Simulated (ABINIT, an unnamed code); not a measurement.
# PbI2 (P-3m1): one start, several treatments of the self-energy, part 2 of 2

Wanted: the gap of PbI2 (P-3m1) under several approximations, with cost.

ABINIT 10.8.3; PBE and many-body steps on it, plane waves. Known limits of the many-body steps: not at the basis limit; no spin-orbit coupling; coarse k mesh.

So far. Step 4 (G0W0, Godby-Needs plasmon pole): The gap on the mesh goes from 2.23 eV to 2.99 eV, a correction of +0.76 eV. Step 5 (G0W0, von der Linden-Horsch plasmon pole): Against G0W0 in ABINIT (3×3×2 mesh, 119 bands, screening to 114.3 eV, Godby-Needs plasmon pole), the gap moves by +0.086 eV.

## (6) G0W0, Engel-Farid plasmon pole

Level of this step: G0W0 on PBE, plane waves, norm-conserving pseudopotentials (ABINIT).

run.abi

```
acell 3*1.0 Angstrom
rprim 
  4.554999999978 0.000000000005 0.000000000000
  -2.277499999993 3.944745714217 0.000000000000
  0.000000000000 0.000000000000 6.977000000000
ntypat 2
znucl 82 53
natom 3
typat 1 2 2
xred 
  0.000000000000 0.000000000000 0.000000000000
  0.333333333333 0.666666666667 0.265000000000
  0.666666666667 0.333333333333 0.735000000000
pp_dirpath "pseudos"
pseudos "Pb.upf, I.upf"
ecut 34
ngkpt 3 3 2
nshiftk 1
shiftk 0 0 0
kptopt 1
chksymbreak 0
istwfk *1
occopt 1
irdwfk 1
optdriver 4
nband 119
gwcalctyp 0
ecutsigx 34
symsigma 1
nkptgw 2
kptgw 
  0.0000000000 0.0000000000 0.5000000000
  0.0000000000 0.0000000000 0.0000000000
bdgw 
  34 39
  34 39
ecuteps 4.2
irdscr 1
ppmodel 4
indata_prefix "in"
outdata_prefix "out"
tmpdata_prefix "tmp"
```

On the command line:

```bash
> OMP_NUM_THREADS=1 mpirun -n 4 abinit run.abi > log
```

Numbers of over 12 decimals in the logs are rounded to 6 here.

Log:

```text
.Version 10.8.3 of ABINIT. v10.8.2 released Aug 2026.

 Symmetries : space group P-3 m 1 (#164); Bravais hP (primitive hexag.)
[... echo of the input left out ...]
== DATASET  1 ==================================================================
-   mpi_nproc: 4, omp_nthreads: 1 (-1 if OMP is not activated)

--- !DatasetInfo
iteration_state: {dtset: 1, }
dimensions: {natom: 3, nkpt: 6, mband: 119, nsppol: 1, nspinor: 1, nspden: 1, mpw: 8051, }
cutoff_energies: {ecut:  34.0, pawecutdg:  -1.0, }
[...]
Band     E0 <VxcDFT>   SigX SigC(E0)      Z dSigC/dE  Sig(E)    E-E0       E
[...]
38   7.345 -11.219  -7.298  -3.013   0.821  -0.218 -10.474   0.745   8.090
       39   7.345 -11.219  -7.298  -3.013   0.821  -0.218 -10.474   0.745   8.090

== END DATASET(S) ==============================================================
================================================================================

 -outvars: echo values of variables after computation  --------
           etotal      0.0000000000E+00
            nband         119
             nkpt           6
          spgroup         164
 [... the other variables as echoed above ...]

 Calculation completed.
```

Numbers from this step:

```yaml
g0w0_gap_on_the_points_computed: 3.046 eV
starting_gap_on_the_mesh: 2.233 eV
k_of_the_valence_top: 0, 0, 0.5
k_of_the_conduction_bottom: 0, 0, 0.5
least_direct_g0w0_gap_on_the_computed_points: 3.046 eV
```

Against G0W0 in ABINIT (3×3×2 mesh, 119 bands, screening to 114.3 eV, Godby-Needs plasmon pole), the gap moves by +0.056 eV.

## (7) One-shot Hartree-Fock

This step: one-shot Hartree-Fock on PBE, plane waves, norm-conserving pseudopotentials.

run.abi: that of step 6 with these lines changed.

```diff
@@ -25,4 +25,4 @@
 optdriver 4
-nband 119
-gwcalctyp 0
+nband 40
+gwcalctyp 5
 ecutsigx 34
@@ -36,5 +36,4 @@
   34 39
-ecuteps 4.2
-irdscr 1
-ppmodel 4
+ixc_sigma 40
+fftgw 31
 indata_prefix "in"
```

Log:

```text
.Version 10.8.3 of ABINIT. v10.8.2 released Aug 2026.

 Symmetries : space group P-3 m 1 (#164); Bravais hP (primitive hexag.)
[... echo of the input left out ...]
== DATASET  1 ==================================================================
-   mpi_nproc: 4, omp_nthreads: 1 (-1 if OMP is not activated)

--- !DatasetInfo
iteration_state: {dtset: 1, }
dimensions: {natom: 3, nkpt: 6, mband: 40, nsppol: 1, nspinor: 1, nspden: 1, mpw: 8051, }
cutoff_energies: {ecut:  34.0, pawecutdg:  -1.0, }
[...]
Band     E0 <VxcDFT>   SigX SigC(E0)      Z dSigC/dE  Sig(E)    E-E0       E
[...]
38   7.345 -11.219  -7.298   0.000   1.000   0.000  -7.298   3.921  11.266
       39   7.345 -11.219  -7.298   0.000   1.000   0.000  -7.298   3.921  11.266

== END DATASET(S) ==============================================================
================================================================================

 -outvars: echo values of variables after computation  --------
           etotal      0.0000000000E+00
            nband          40
             nkpt           6
          spgroup         164
 [... the other variables as echoed above ...]

 Calculation completed.
```

This step gave:

| Quantity | Value |
| --- | --- |
| quasiparticle gap on the points computed | 7.794 eV |
| starting gap on the mesh | 2.233 eV |
| k of the valence top | 0, 0, 0.5 |
| k of the conduction bottom | 0, 0, 0.5 |
| least direct quasiparticle gap on the computed points | 7.794 eV |

Against G0W0 in ABINIT (3×3×2 mesh, 119 bands, screening to 114.3 eV, Godby-Needs plasmon pole), the gap moves by +4.804 eV.

## (8) The runs together

```
                                     run   mesh  bands  screening cutoff (eV)  DFT gap (eV)  gap on the mesh (eV)  direct (eV)  ε∞ used
          G0W0, Godby-Needs plasmon pole  3×3×2    119                  114.3         2.233                 2.990        2.990     6.08
G0W0, von der Linden-Horsch plasmon pole  3×3×2    119                  114.3         2.233                 3.076        3.076     6.08
          G0W0, Engel-Farid plasmon pole  3×3×2    119                  114.3         2.233                 3.046        3.046     6.08
                   one-shot Hartree-Fock  3×3×2      -                      -         2.233                 7.794        7.794        -
```

## (9) What came out

| Item | Value |
| --- | --- |
| G0W0, Godby-Needs plasmon pole | 2.990 eV |
| G0W0, von der Linden-Horsch plasmon pole | 3.076 eV |
| G0W0, Engel-Farid plasmon pole | 3.046 eV |
| one-shot Hartree-Fock | 7.794 eV |
| known limits | not at the basis limit; no spin-orbit coupling; coarse k mesh |

**Reading.** G0W0, von der Linden-Horsch plasmon pole: +0.086 eV against G0W0, Godby-Needs plasmon pole. G0W0, Engel-Farid plasmon pole: +0.056 eV against G0W0, Godby-Needs plasmon pole. One-shot Hartree-Fock: +4.804 eV against G0W0, Godby-Needs plasmon pole. Bare exchange alone opens the gap to 7.79 eV; against G0W0, correlation takes back 4.80 eV. Bands and cutoff are finite, so the gap is not at the basis limit. The miss can reach some tenths of an eV and take either sign; the mesh is an error of its own. In the G0W0 runs levels were corrected at 2 k points alone, so a gap called «on the mesh» is the least over those, and an edge elsewhere would be missed. The 3×3×2 mesh is coarse for this cell, which bears on the long-range parts of exchange and screening. Where an edge is built on 6p states of lead, bismuth or thallium, scalar-relativistic gaps usually stand too wide, by a few tenths to over one eV. The many-body steps are scalar-relativistic: spin-orbit coupling is not in them.

[Paths, hosts, dates, memory and timing lines, banners, echoed tables and standing remarks are left out of the program output.]

[Logs are printed without paths, hosts, clocks, repeated set-up lines and the standing remarks that a program may print on its own settings, such as how far it seeks lower states.]

[Runs of the session that timed out or met a known fault of the program may be left out.]

[Hosts, paths, dates, database ids (printed as entryN), source tags and the programs' standing remarks are cut or masked in the printed files.]

[G0W0 gaps are taken among the corrected bands and points alone; a level outside them can change the order at an edge.]

[Where the unnamed code stands beside ABINIT at settings called matched, ABINIT's density can come from a denser mesh and the files from another edition; pairs whose starting gaps differed by over 0.03 eV were left out, so agreement reads better than it is.]
